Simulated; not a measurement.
# Reading EPR parameters

A crystal has the composition MIn2S4, where M is a 3d element. A calculation (PBE+U, spin-orbit coupling in second variation) gives:

| Quantity | Value |
| --- | --- |
| S | 5/2 |
| g, averaged over the cell's ions | 2.0025 (isotropic) |
| moment in its sphere | 4.28 μB |

Q: Name the magnetic ion and its oxidation state.

The crystal is MnIn2S4, space group Fd-3m. The spin sits on Mn, with 4 S at 2.41 Å round it. With the usual charges of the other elements M must be +2. The high-spin ion of that charge with S = 5/2 in this row is Mn²⁺ high-spin d⁵. Low-spin ions are left aside. The shift from the free-electron value is small, as for a half-filled shell without orbital momentum.

Cost of the run (SCF and magnetic anisotropy, PBE+U, spin-polarised, MnIn2S4, 14 atoms, k-mesh 3×3×3, cutoff 420 eV): 1.7 min of wall time on 4 threads of Arm Neoverse V1, shared host.

[Hosts, paths, dates, database ids (printed as entryN), source tags and the programs' standing remarks are cut or masked in the printed files.]
